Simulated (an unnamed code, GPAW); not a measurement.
# Optical response of a layer of CdI2 (model structure)

Wanted: the polarisability per area and the absorbance of a CdI2 (model structure) sheet. The structure is a model built here, which may or may not match a known phase. The cell is first relaxed with the unnamed code.

Method: DFT, revPBE, plane-wave PAW (GPAW data sets), scalar-relativistic, RPA, optical limit, in GPAW 26.7.0.

### Step 1. Starting point

The cell holds 3 atoms: 2 I and 1 Cd. Cell: a = 4.302 Å, b = 4.302 Å, c = 30.578 Å, α = 90.0°, β = 90.0°, γ = 60.0°. All Br replaced by I in a single layer of CdBr2. Vacuum lies along c. The height across the vacuum is the one that the program set for its solve, not the one typed.

### Step 2. Relaxation

The structure was built or cut out here, so it is relaxed before any spectrum is computed.

This step: DFT, revPBE, plane-wave PAW, default files, scalar-relativistic, relaxation (unnamed code).

input.yaml

```yaml
crystal:
  lattice:
    - [4.3017968742, 0.0, 0.0]
    - [2.1508984371, 3.725465375, 0.0]
    - [0.0, 0.0, 19.11166667]
  atoms:
    - { symbol: I, position: [0.0, 0.0, 0.58865788] }
    - { symbol: I, position: [0.3333333333, 0.3333333333, 0.41134212] }
    - { symbol: Cd, position: [0.6666666667, 0.6666666667, 0.5] }
  periodic: [true, true, false]
kpoints:
  mp_grid: { grid: [6, 6, 1] }
scf:
  occupations: { method: fermi_dirac, width: 0.05 }
hamiltonian:
  xc: revpbe
output:
  forces: true
  stress: true
relax:
  f_tol: 0.02
  max_steps: 50
  cell: {}
```

The run is started by

```
$ dft run input.yaml --threads 1 --pin off --max-ram 4096MiB --backend cpu --events-out ev --progress --plain --runs-dir out
```

Numbers of over 12 decimals in the logs are rounded to 6 here.

The log of the run:

```text
Warning: crystal.periodic: the lattice vector that does not repeat stood 0.000° off the slab's normal, 19.112 Å along it as the deck builds it. The run solves the slab on a vector along the normal, 30.578 Å long, with every atom where it was (on the deck's vector they left 15.72 Å outside them, and the widest stretch free of ions among them is 1.69 Å). A fractional position that the run reports is one of the run's ce [...]
crystal.periodic: the lattice vector that does not repeat stood 0.000° off the slab's normal, 19.112 Å along it as the deck builds it. The run solves the slab on a vector along the normal, 30.578 Å long, with every atom where it was (on the deck's vector they left 15.72 Å outside them, and the widest stretch free of ions among them is 1.69 Å). A fractional position that the run reports is one of the run's cell, which [...]
Engine: dft, aarch64-unknown-linux-gnu
Pseudopotentials: kind: paw
Pseudopotential: I, paw, valence charge 17, recommended cutoff 420 eV (normal), I.paw
Pseudopotential: Cd, paw, valence charge 20, recommended cutoff 420 eV (normal), Cd.paw
Functional definition: revPBE
  parameter kappa = 1.245
  parameter beta = 0.066725
  exchange = pbe_x(kappa = kappa, mu = beta*pi^2/3)
  correlation = pbe_c(beta = beta)
Crystal: 3 atoms, lattice volume = 490.043 Å³
Basis set: ecut = 420 eV, 9517 PW (Γ), exchange–correlation on 60×60×432 points (8 copies of the dense FFT grid, shifted against one another)
Bands: 33, of which v1, the nominal top of the filled ones, is band 27 counted from 1 (26 counted from 0)
Symmetry: 12 space group operations
Space group: P-3m1 (ITA 164), of the structure as read, at distance tolerance 7.9e-5 Å
k-points: 7 of 36
Non-local potential: I, projectors of the file, l = 0: 2, l = 1: 2, l = 2: 2, l = 3: 2
Non-local potential: Cd, projectors of the file, l = 0: 3, l = 1: 2, l = 2: 2, l = 3: 1
PAW form: soft (Blöchl's): semilocal exchange-correlation on the pseudo side does not see the compensation charge
PAW frozen core: I, regenerated for the run's functional, and the local potential with it (the file was generated under x = pbe(κ = 0.804, μ = 0.219515), c = pbe(β = 0.066725))
PAW frozen core: Cd, regenerated for the run's functional, and the local potential with it (the file was generated under x = pbe(κ = 0.804, μ = 0.219515), c = pbe(β = 0.066725))
PAW one-centre angular grid: I, 590 points (default); XC on 64 Gauss nodes
PAW one-centre angular grid: Cd, 590 points (default); XC on 64 Gauss nodes
Initial density: superposition of atomic densities (neutral atoms: chi_scale 0, normalization atom), corrected by the library's trained network
Initial wavefunctions: pseudopotential atomic-orbital guess
Functional: x = revpbe(κ = 1.245, μ = 0.219515), c = pbe(β = 0.066725)
SCF iter   1: F=—  HF=-23300.967863 eV  |F-HF|=—  |Δ(HF+E_count)|=         —  Δρ=8.47e-4  dr2=2.96e-3  ethr=1.77e-3  ⟨swp⟩=17.0  Hψ=1580  notcnv=0  defer=2
preconditioner: auto → Resta (q_TF=auto, 1.889 Å⁻¹)  ε∞=1.6  [insulator: Δε(μ)=2.627 eV  Ē_g=11.302 eV  σ=0.050 eV  W_gap=1.00  n_scr=72 (ndim 8)  ℏωp=8.6 eV  f_vac=0.766  D(μ)=0.00/eV (n_scr^D=0)  ε∞_Penn≈1.6  vacuum switching on, ρ_ref=9.3e-3 e/Å³]
SCF iter   2: F=—  HF=-23300.971788 eV  |F-HF|=—  |Δ(HF+E_count)|=   3.92e-3  Δρ=2.99e-4  dr2=3.89e-4  ethr=5.48e-6  ⟨swp⟩=3.4  Hψ=618  notcnv=0  defer=10
SCF iter   3: F=—  HF=-23300.972065 eV  |F-HF|=—  |Δ(HF+E_count)|=   2.78e-4  Δρ=1.46e-4  dr2=8.53e-5  ethr=7.21e-7  ⟨swp⟩=3.9  Hψ=521  notcnv=0  defer=10
SCF iter   4: F=—  HF=-23300.972091 eV  |F-HF|=—  |Δ(HF+E_count)|=   2.55e-5  Δρ=4.39e-5  dr2=1.24e-5  ethr=1.58e-7  ⟨swp⟩=3.7  Hψ=504  notcnv=0  defer=10
SCF iter   5: F=—  HF=-23300.972097 eV  |F-HF|=—  |Δ(HF+E_count)|=   5.94e-6  Δρ=1.10e-5  dr2=1.21e-6  ethr=2.30e-8  ⟨swp⟩=3.0  Hψ=416  notcnv=0  defer=10
SCF iter   6: F=—  HF=-23300.972097 eV  |F-HF|=—  |Δ(HF+E_count)|=   5.64e-7  Δρ=5.18e-6  dr2=1.13e-7  ethr=2.24e-9  ⟨swp⟩=3.9  Hψ=476  notcnv=0  defer=10
SCF iter   7: F=-23300.972097 eV  HF=-23300.972097 eV  |F-HF|=4.90e-8  |Δ(HF+E_count)|=   1.95e-7  Δρ=1.06e-6  dr2=7.03e-9  ethr=1.85e-10  ⟨swp⟩=6.0  Hψ=883  notcnv=0
SCF 1 converged in 7 iterations: F = -23300.972097 eV  dr2 = 7.03e-9
  greatest PAW one-centre occupation: 1.000 electrons in one spin orbital (limit 2), on the Cd atom at site 2 (counted from 0), in its partial waves of l = 0
relax step   1: F+E_penalty+E_count = -23300.97209743 eV  Δ(F+E_penalty+E_count) = +0.000e0 eV  max|allowed force component| = 3.185e-1 eV/Å  Δτ_max = 0.0000 Å  P = +1.341 N/m  Ω = 490.043 Å³  fix = [c, alpha, beta]  reactions: c +0.000 N/m  (7 SCF iters, dr2 threshold 1.00e-7 eV, accepted)
Crystal: 3 atoms, lattice volume = 496.758 Å³
Basis set: ecut = 420 eV, 9733 PW (Γ), exchange–correlation on 60×60×432 points (8 copies of the dense FFT grid, shifted against one another)
Initial density: handed on by an earlier stage of this run
Initial wavefunctions: those handed on with the density
iter 1 solved again at ethr=1.51e-5 eV; its pass at ethr=3.10e-3 eV (dr2=8.13e-3 eV) is discarded
SCF iter   1: F=—  HF=-23300.997707 eV  |F-HF|=—  |Δ(HF+E_count)|=         —  Δρ=1.30e-3  dr2=7.92e-3  ethr=1.51e-5  ⟨swp⟩=2.9  Hψ=1537  notcnv=0
preconditioner: auto → Resta (q_TF=auto, 1.885 Å⁻¹)  ε∞=1.6  [insulator: Δε(μ)=2.443 eV  Ē_g=11.100 eV  σ=0.050 eV  W_gap=1.00  n_scr=72 (ndim 8)  ℏωp=8.5 eV  f_vac=0.761  D(μ)=0.00/eV (n_scr^D=0)  ε∞_Penn≈1.6  vacuum switching on, ρ_ref=8.9e-3 e/Å³]
SCF iter   2: F=—  HF=-23300.996573 eV  |F-HF|=—  |Δ(HF+E_count)|=   1.13e-3  Δρ=6.41e-4  dr2=1.25e-3  ethr=1.47e-5  ⟨swp⟩=2.4  Hψ=319  notcnv=0
SCF iter   3: F=—  HF=-23300.996540 eV  |F-HF|=—  |Δ(HF+E_count)|=   3.35e-5  Δρ=3.05e-4  dr2=2.81e-4  ethr=2.31e-6  ⟨swp⟩=3.4  Hψ=416  notcnv=0
SCF iter   4: F=—  HF=-23300.996458 eV  |F-HF|=—  |Δ(HF+E_count)|=   8.23e-5  Δρ=4.17e-5  dr2=6.92e-6  ethr=5.20e-7  ⟨swp⟩=2.3  Hψ=312  notcnv=0
SCF iter   5: F=—  HF=-23300.996465 eV  |F-HF|=—  |Δ(HF+E_count)|=   7.20e-6  Δρ=1.85e-5  dr2=1.29e-6  ethr=1.28e-8  ⟨swp⟩=2.9  Hψ=490  notcnv=0
SCF iter   6: F=-23300.996465 eV  HF=-23300.996465 eV  |F-HF|=7.84e-8  |Δ(HF+E_count)|=   3.04e-7  Δρ=4.11e-6  dr2=5.47e-8  ethr=5.56e-10  ⟨swp⟩=6.4  Hψ=925  notcnv=0
SCF 2 converged in 6 iterations: F = -23300.996465 eV  dr2 = 5.47e-8
relax step   2: F+E_penalty+E_count = -23300.99646527 eV  Δ(F+E_penalty+E_count) = -2.437e-2 eV  max|allowed force component| = 1.495e-1 eV/Å  Δτ_max = 0.0923 Å  P = +0.259 N/m  Ω = 496.758 Å³  energy of the carried Pulay correction = -2.331e-4 eV  fix = [c, alpha, beta]  reactions: c +0.000 N/m  (6 SCF iters, dr2 threshold 3.00e-7 eV, accepted)
Crystal: 3 atoms, lattice volume = 502.667 Å³
Basis set: ecut = 420 eV, 9877 PW (Γ), exchange–correlation on 60×60×432 points (8 copies of the dense FFT grid, shifted against one another)
iter 1 solved again at ethr=2.95e-6 eV; its pass at ethr=3.10e-3 eV (dr2=1.59e-3 eV) is discarded
SCF iter   1: F=—  HF=-23301.006919 eV  |F-HF|=—  |Δ(HF+E_count)|=         —  Δρ=5.87e-4  dr2=1.60e-3  ethr=2.95e-6  ⟨swp⟩=2.9  Hψ=1472  notcnv=0
preconditioner: auto → Resta (q_TF=auto, 1.881 Å⁻¹)  ε∞=1.6  [insulator: Δε(μ)=2.503 eV  Ē_g=11.129 eV  σ=0.050 eV  W_gap=1.00  n_scr=72 (ndim 8)  ℏωp=8.4 eV  f_vac=0.765  D(μ)=0.00/eV (n_scr^D=0)  ε∞_Penn≈1.6  vacuum switching on, ρ_ref=9.0e-3 e/Å³]
SCF iter   2: F=—  HF=-23301.006646 eV  |F-HF|=—  |Δ(HF+E_count)|=   2.73e-4  Δρ=2.77e-4  dr2=2.66e-4  ethr=2.95e-6  ⟨swp⟩=2.0  Hψ=292  notcnv=0
SCF iter   3: F=—  HF=-23301.006499 eV  |F-HF|=—  |Δ(HF+E_count)|=   1.47e-4  Δρ=1.22e-4  dr2=6.27e-5  ethr=4.92e-7  ⟨swp⟩=2.9  Hψ=337  notcnv=0
SCF iter   4: F=—  HF=-23301.006501 eV  |F-HF|=—  |Δ(HF+E_count)|=   1.73e-6  Δρ=2.35e-5  dr2=2.14e-6  ethr=1.16e-7  ⟨swp⟩=2.3  Hψ=335  notcnv=0
SCF iter   5: F=—  HF=-23301.006502 eV  |F-HF|=—  |Δ(HF+E_count)|=   1.06e-6  Δρ=1.21e-5  dr2=5.33e-7  ethr=5.56e-10  ⟨swp⟩=6.9  Hψ=994  notcnv=0
SCF iter   6: F=-23301.006502 eV  HF=-23301.006502 eV  |F-HF|=1.27e-8  |Δ(HF+E_count)|=   2.38e-8  Δρ=1.94e-6  dr2=1.09e-8  ethr=5.56e-10  ⟨swp⟩=4.9  Hψ=770  notcnv=0
SCF 3 converged in 6 iterations: F = -23301.006502 eV  dr2 = 1.09e-8
relax step   3: F+E_penalty+E_count = -23301.00650223 eV  Δ(F+E_penalty+E_count) = -1.004e-2 eV  max|allowed force component| = 2.920e-2 eV/Å  Δτ_max = 0.0395 Å  P = +0.270 N/m  Ω = 502.667 Å³  energy of the carried Pulay correction = -4.357e-4 eV  fix = [c, alpha, beta]  reactions: c +0.000 N/m  (6 SCF iters, dr2 threshold 3.00e-7 eV, accepted)
[...]
relax step   4: F+E_penalty+E_count = -23301.00955766 eV  Δ(F+E_penalty+E_count) = -3.055e-3 eV  max|allowed force component| = 1.471e-2 eV/Å  Δτ_max = 0.0240 Å  P = +0.110 N/m  Ω = 510.362 Å³  energy of the carried Pulay correction = -6.958e-4 eV  fix = [c, alpha, beta]  reactions: c +0.000 N/m  (6 SCF iters, dr2 threshold 1.02e-7 eV, accepted)
[...]
relax step   5: F+E_penalty+E_count = -23301.00977265 eV  Δ(F+E_penalty+E_count) = -2.150e-4 eV  max|allowed force component| = 1.783e-3 eV/Å  Δτ_max = 0.0005 Å  P = +0.008 N/m  Ω = 512.911 Å³  energy of the carried Pulay correction = -7.811e-4 eV  fix = [c, alpha, beta]  reactions: c +0.000 N/m  (5 SCF iters, dr2 threshold 1.70e-8 eV, accepted)
Initial wavefunctions: pseudopotential atomic-orbital guess (no wavefunctions were taken with the density)
iter 1 solved again at ethr=2.49e-6 eV; its pass at ethr=3.10e-3 eV (dr2=1.35e-3 eV) is discarded
SCF iter   1: F=—  HF=-23300.976889 eV  |F-HF|=—  |Δ(HF+E_count)|=         —  Δρ=3.34e-4  dr2=4.29e-5  ethr=2.49e-6  ⟨swp⟩=4.6  Hψ=2181  notcnv=0
preconditioner: auto → Resta (q_TF=auto, 1.875 Å⁻¹)  ε∞=1.6  [insulator: Δε(μ)=2.547 eV  Ē_g=11.035 eV  σ=0.050 eV  W_gap=1.00  n_scr=72 (ndim 8)  ℏωp=8.4 eV  f_vac=0.767  D(μ)=0.00/eV (n_scr^D=0)  ε∞_Penn≈1.6  vacuum switching on, ρ_ref=8.8e-3 e/Å³]
SCF iter   2: F=—  HF=-23300.998583 eV  |F-HF|=—  |Δ(HF+E_count)|=   2.17e-2  Δρ=1.67e-4  dr2=1.08e-5  ethr=7.95e-8  ⟨swp⟩=3.9  Hψ=479  notcnv=0  defer=1
SCF iter   3: F=—  HF=-23301.005273 eV  |F-HF|=—  |Δ(HF+E_count)|=   6.69e-3  Δρ=9.62e-5  dr2=3.80e-6  ethr=2.01e-8  ⟨swp⟩=3.3  Hψ=403  notcnv=0  defer=1
SCF iter   4: F=—  HF=-23301.009579 eV  |F-HF|=—  |Δ(HF+E_count)|=   4.31e-3  Δρ=3.40e-5  dr2=1.64e-6  ethr=7.04e-9  ⟨swp⟩=3.9  Hψ=423  notcnv=0  defer=1
SCF iter   5: F=—  HF=-23301.010440 eV  |F-HF|=—  |Δ(HF+E_count)|=   8.61e-4  Δρ=5.48e-6  dr2=9.19e-8  ethr=3.04e-9  ⟨swp⟩=3.0  Hψ=390  notcnv=0  defer=1
SCF iter   6: F=—  HF=-23301.010466 eV  |F-HF|=—  |Δ(HF+E_count)|=   2.56e-5  Δρ=1.78e-6  dr2=1.33e-8  ethr=1.70e-10  ⟨swp⟩=3.0  Hψ=479  notcnv=0  defer=1
SCF iter   7: F=—  HF=-23301.010466 eV  |F-HF|=—  |Δ(HF+E_count)|=   5.97e-7  Δρ=3.43e-7  dr2=6.48e-10  ethr=2.47e-11  ⟨swp⟩=3.0  Hψ=448  notcnv=0  defer=2
SCF iter   8: F=—  HF=-23301.010467 eV  |F-HF|=—  |Δ(HF+E_count)|=   3.01e-7  Δρ=9.57e-8  dr2=5.01e-11  ethr=1.20e-12  ⟨swp⟩=3.0  Hψ=402  notcnv=0  defer=2
SCF iter   9: F=-23301.010467 eV  HF=-23301.010467 eV  |F-HF|=1.18e-9  |Δ(HF+E_count)|=   2.64e-9  Δρ=2.16e-8  dr2=4.38e-12  ethr=1.00e-12  ⟨swp⟩=9.0  Hψ=1218  notcnv=0
SCF 6 converged in 9 iterations: F = -23301.010467 eV  dr2 = 4.38e-12
relax step   6: F+E_penalty+E_count = -23301.01046670 eV  Δ(F+E_penalty+E_count) = -6.941e-4 eV  max|allowed force component| = 1.849e-3 eV/Å  Δτ_max = 0.0000 Å  P = +0.004 N/m  Ω = 512.911 Å³  fix = [c, alpha, beta]  reactions: c +0.000 N/m  stress off target by 3.70e-3 N/m on what of the cell is left free  SCF on the basis re-selected at this cell (its energy is not comparable with the rows above)  (9 SCF iters)
basis re-selected at this cell: Δ(F+E_penalty+E_count) = -6.941e-4 eV, ΔP = -0.004 N/m vs the last step (what re-selecting the basis moved, of the pressure what is left beyond the Pulay correction that the steps carried, after the strain that the cell walked since its last selection, with what the two solves' SCF thresholds leave and, on support functions, any second-order correction that the steps lacked; it is no m [...]
SCF converged after 9 iterations
Free energy (F): -23301.010467 eV
Harris-Foulkes:  -23301.010467 eV  (|F-HF|=1.18e-9)
Internal energy: -23301.010467 eV  (E = F + TS)
E sigma→0 (E₀):  -23301.010467 eV
Fermi energy:    -5.137646 eV
--- Per-component energies (eV) ---
  E_band       = -1926.979939
  E_kinetic    = 879.905006
  E_local      = -101580.963217  (includes V_loc(G=0)·N_el)
  E_nonlocal   = -149.172989
  E_hartree    = 50386.555341
  E_xc         = -431.664069
  E_vxc        = -476.088827  (∫ρ·V_xc dr)
  E_paw        = -13735.395623  (= ΣΔE_a)
  E_vpaw       = -1373.770238  (= ΣTr[D̂ρ^β])
  E_aug_tail   = -0.000013  (compensation charges beyond the density's cutoff)
  E_ewald      = 41329.893081
  E_core_change = -0.167984  (= ΣΔE_core)
  E_smearing   = -0.000000  (= −TS)
  E_closure    = -0.000000  (closes the sum)
  Σ components = -23301.010467   (vs F -23301.010467, Δ=0.00e0)
--- Forces (eV/Å), atoms counted from 1 ---
  atom   1  I      0.00000000    -0.00000000    -0.00184934
  atom   2  I      0.00000000     0.00000000     0.00184934
  atom   3  Cd    -0.00000000     0.00000000     0.00000000
  max |Σ_I F_I| component: 4.63e-18 eV/Å
--- 2D stress c σ (N/m, compression-positive) ---
        0.003699       0.000000       0.000000
        0.000000       0.003699      -0.000000
        0.000000      -0.000000       0.000000
  P = ½ c Tr σ = 0.0037 N/m
--- Relaxed structure (5 steps of the walk, 5 accepted, 1 SCFs on fresh bases) ---
  F+E_penalty+E_count = -23301.01046670 eV   max|allowed force component| = 1.849e-3 eV/Å   (the final SCF, on the basis selected at the relaxed cell)
  cell:  # Å, volume = 512.9108 Å³
    - [4.401026, 0, 0]
    - [2.200513, 3.811400, 0]
    - [0, 0, 30.577599]
  atoms:
    - { symbol: I, position: [-2.432030345286334e-19, 0, 0.368849] }
    - { symbol: I, position: [0.333333, 0.333333, 0.256173] }
    - { symbol: Cd, position: [0.666667, 0.666667, 0.312511] }
```

The job ended after 31 s (1 thread of Arm Neoverse V2, shared host; peak memory 0.61 GiB).

With the open boundary the program solves in a cell lengthened to 30.6 Å along the normal; volumes below are of that cell.

Step by step:

```tsv
step	energy less that of the first step (eV)	largest force component (eV/Å)	volume (Å³)
1	0.0000	0.3185	490.04
2	-0.0244	0.1495	496.76
3	-0.0344	0.0292	502.67
4	-0.0375	0.0147	510.36
5	-0.0377	0.0018	512.91
6*	-0.0384	0.0018	512.91
```

Relaxation steps marked * repeat the geometry before them on a plane-wave basis chosen anew for their cell, so energy and pressure can jump there.

Forces are held to the 12 operations that the run works with; a distortion that breaks them can't arise in this run.

```tsv
cell as run	before	after	change
a (Å)	4.302	4.401	+2.3 %
b (Å)	4.302	4.401	+2.3 %
```

The atoms that moved most (Å, along periodic axes as changes of fractional coordinates times the final cell, across vacuum about the mean position):

```tsv
atom	dx	dy	dz	length
I1	0.000	0.000	0.028	0.028
I2	0.000	0.000	-0.028	0.028
```

Final coordinates:

```xyz
3
Lattice="4.4010 0.0000 0.0000 2.2005 3.8114 0.0000 0.0000 0.0000 30.5776" Properties=species:S:1:pos:R:3
I     0.0000    0.0000   11.2785
I     2.2005    1.2705    7.8332
Cd    4.4010    2.5409    9.5558
```

The relaxation ends with a largest force component of 0.0018 eV/Å.

(Part 1 of 2 ends here.)

[Machine, clock and banner lines and Python warnings are left out of the logs.]

[Logs are printed without paths, hosts, clocks, repeated set-up lines and the standing remarks that a program may print on its own settings, such as how far it seeks lower states.]

[Hosts, paths, dates, database ids (printed as entryN), source tags and the programs' standing remarks are cut or masked in the printed files.]
